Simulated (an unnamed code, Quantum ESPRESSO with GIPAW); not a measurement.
# Solid-state NMR of AlCl3 by GIPAW, part 2 of 2

Aim: the magnetic shielding tensor of every site in AlCl3 and the field gradients at its nuclei.

Quantum ESPRESSO with GIPAW; PBEsol.

So far. Step 3 (GIPAW: job nmr): In this run the largest span is that of Cl(1) (site symmetry m), with principal values 437.8, 630.7 and 717.8 ppm.

**4. Quadrupolar couplings**

Level of this step: DFT, PBEsol, plane-wave PAW, default files, scalar-relativistic, field gradients (unnamed code).

27Al and 35Cl have a quadrupole moment, which couples to the field gradient and broadens the lines. The gradient is a property of the ground-state density and needs no response; it is taken from a second code that counts the whole PAW charge. C_Q = eQV_zz/h, with Q = 0.1466 barn for 27Al, -0.08112 barn for 35Cl.

This step: DFT, PBEsol, plane-wave PAW, default files (PAW set soft_2), scalar-relativistic, field gradients (unnamed code), on the same atoms.

Contents of input.yaml:

```yaml
crystal:
  lattice:
    - [2.965782864, -5.13766482, 0.00272572]
    - [2.965782864, 5.13766482, 0.00272572]
    - [-1.925665742, 0.0, 6.264039296]
  atoms:
    - { symbol: Cl, position: [0.7907972456, 0.7907972456, 0.787688391] }
    - { symbol: Cl, position: [0.2092027544, 0.2092027544, 0.212311609] }
    - { symbol: Cl, position: [0.4314017876, 0.0721194764, 0.7880099239] }
    - { symbol: Cl, position: [0.9278805236, 0.5685982124, 0.2119900761] }
    - { symbol: Cl, position: [0.5685982124, 0.9278805236, 0.2119900761] }
    - { symbol: Cl, position: [0.0721194764, 0.4314017876, 0.7880099239] }
    - { symbol: Al, position: [0.1666599438, 0.8333400562, 0.0] }
    - { symbol: Al, position: [0.8333400562, 0.1666599438, 0.0] }
kpoints:
  mp_grid: { grid: [4, 4, 3] }
scf:
  occupations: { method: fixed }
hamiltonian:
  xc: pbesol
output:
  forces: false
  stress: false
  efg: { quadrupole_moments_barn: { Cl: -0.08112, Al: 0.1466 } }
```

Launch:

```sh
> dft run input.yaml --threads 4 --pin off --max-ram 8192MiB --backend cpu --events-out ev --progress --plain --runs-dir out
```

The program printed:

```text
[... set-up, SCF cycles and energies left out ...]
--- PAW observables at the nuclei: V_zz in 10²¹ V/m², potentials from the cell's mean, atoms counted from 1 ---
  atom   1  Cl V_zz =   -11.918891   η = 0.6229   by run symmetry: allowed   C_q = +23.3786 MHz
  atom   2  Cl V_zz =   -11.918891   η = 0.6229   by run symmetry: allowed   C_q = +23.3786 MHz
  atom   3  Cl V_zz =   -11.913135   η = 0.6227   by run symmetry: allowed   C_q = +23.3673 MHz
  atom   4  Cl V_zz =   -11.913135   η = 0.6227   by run symmetry: allowed   C_q = +23.3673 MHz
  atom   5  Cl V_zz =   -11.913135   η = 0.6227   by run symmetry: allowed   C_q = +23.3673 MHz
  atom   6  Cl V_zz =   -11.913135   η = 0.6227   by run symmetry: allowed   C_q = +23.3673 MHz
  atom   7  Al V_zz =    +0.027687   η = 0.0710   by run symmetry: allowed   C_q = +0.0981 MHz
  atom   8  Al V_zz =    +0.027687   η = 0.0710   by run symmetry: allowed   C_q = +0.0981 MHz
[the lines on potentials at the nuclei are left out]
```

Run time: 1.7 s. Hardware: 4 threads of Intel Xeon Platinum 8259CL at 2.50GHz (Skylake/Cascade Lake), shared host; peak memory 0.56 GiB; 5.3 s of CPU time.

The same from gipaw.x, job efg, which warns that it leaves out the neighbours' augmentation charge. V_zz in 10²¹ V/m²:

| site | unnamed code | gipaw.x | η_Q, first | η_Q, second |
| --- | --- | --- | --- | --- |
| Cl(1) | -11.919 | -11.818 | 0.62 | 0.62 |
| Cl(2) | -11.913 | -11.810 | 0.62 | 0.62 |
| Al | 0.028 | 0.085 | 0.07 | 0.04 |

Among gradients over 0.05 the ratio is farthest from one on Al, by 208 %; the first column is used below.

Among nuclei of half-integer spin the second-order effect is largest for 35Cl on Cl(1) (spin 3/2, C_Q 23.38 MHz): at 9.4 T it moves the centre of gravity of the MAS line by -10012 ppm from δ_iso, and by a quarter of that at twice the field, by δ_Q = −(3/40)(C_Q/ν0)²(1 + η²/3)[I(I+1) − 3/4]/[I²(2I−1)²] × 10⁶ ppm with ν0 = 39.3 MHz. A line so broad is out of reach of MAS and is recorded static.

**5. NMR parameters by site**

Covalently bonded atoms count as neighbours within 1.18 times the sum of their radii. Otherwise a cation's neighbours lie within 1.2 times its shortest bond (1.3 for large cations, each anion's radius taken off where they differ), and an anion's are the cations that count it.

| site | atom no. | atoms in cell | surroundings | bonds (Å) | σ_iso (ppm) | C_Q (MHz) | η_Q |
| --- | --- | --- | --- | --- | --- | --- | --- |
| Cl(1) | 1 | 2 | bound to Al2 | 2.323 | 595.4 | 23.4 | 0.62 |
| Cl(2) | 3 | 4 | bound to Al2 | 2.322 | 594.4 | 23.4 | 0.62 |
| Al | 7 | 2 | AlCl6 | 2.323 | 532.3 | 0.10 | 0.07 |

The 2 Cl sites spread over 1.0 ppm in shielding, from Cl(2) (least shielded) to Cl(1).

**6. What the settings change**

Each row names what was changed: the structure as given shows what the relaxation did; another mesh tests the sampling of the zone; another cell volume at fixed fractional coordinates shows the pull of bond length.

Changes of σ_iso (ppm) against the run above (PBEsol, cutoffs 55 and 330 Ry, mesh 3×3×3).

| run | f-sum miss | Cl(1) | Cl(2) | Al |
| --- | --- | --- | --- | --- |
| structure as given | 0.019 | -0.1 | -4.0 | +0.5 |
| mesh 4×4×3 | 0.0034 | +7.2 | +7.1 | +0.3 |
| volume × 0.960 | 0.017 | +10.3 | +10.3 | +1.9 |

The largest move is +10.3 ppm, on Cl(1), from volume × 0.960.

**7. A bad input**

For contrast, the same job on a spoilt input.

Contents of nmr.in:

```
&inputgipaw
  job = 'NMR_shift'
  prefix = 'x'
  tmp_dir = './tmp/'
  restart_mode = 'from_scratch'
  verbosity = 'low'
  q_gipaw = 0.01
  spline_ps = .true.
  conv_threshold = 1.0d-11
  use_nmr_macroscopic_shape = .false.
  pawproj(1) = .true.
  pawproj(2) = .true.
/
```

Launch:

```sh
> mpirun -np 4 gipaw.x -in nmr.in > nmr.out
```

The program printed:

```text
[banner, memory and clock lines left out]
[a note of our patched build left out]

     Parallelizing q-star over 1 images

     IMPORTANT: XC functional enforced from input :
     Exchange-correlation= PBESOL
                           (   1   4  10   8   0   0   0)
     Any further DFT definition will be discarded
     Please, verify this is what you really want

     Check: negative core charge=   -0.000001
[...]
alpha_pv=     29.1675 eV

     spline_ps is .false., expect some extrapolation errors

     q-space interpolation up to    66.00 Rydberg

     GIPAW job: NMR_shift

     Error in routine gipaw_main:
     wrong or undefined job in input

     stopping ...
```

The program stopped with an error: Error in routine gipaw_main: wrong or undefined job in input. The fault: an unknown job. 

**8. Summary of results**

```json
{
 "27Al shielding without shape term": "532.3 ppm",
 "27Al size of C_Q": "0.10 MHz",
 "35Cl shielding without shape term": "594.4, 595.4 ppm",
 "35Cl size of C_Q": "23.37, 23.38 MHz"
}
```

What this shows: 27Al has one site (AlCl6), with isotropic shielding 532.3 ppm (shape term left out) and C_Q 0.10 MHz. A shift needs a reference, δ = σ_ref − σ, fixed on measured compounds; for 27Al of this kind at this level too few were at hand, or they scattered too widely about a line, so none is given. Going to mesh 4×4×3 changes no isotropic shielding by more than 7.2 ppm, a first measure of the error left in that respect. A higher cutoff was not carried through on these files. This build of gipaw.x prints that it is not audited and that its numbers are no references by themselves. It also reports spline_ps as false although the input sets it; why was not traced.

[Banner, clock, file and message-heading lines were taken out of the pw.x and gipaw.x logs.]

[Logs are printed without paths, hosts, clocks, repeated set-up lines and the standing remarks that a program may print on its own settings, such as how far it seeks lower states.]

[Hosts, paths, dates, database ids (printed as entryN), source tags and the programs' standing remarks are cut or masked in the printed files.]

[Where no reference line passes its bar on scatter, no shift is given, so a measured shift of this compound may stand uncompared.]

[This study's Quantum ESPRESSO runs used a patched development version (8.0dev).]
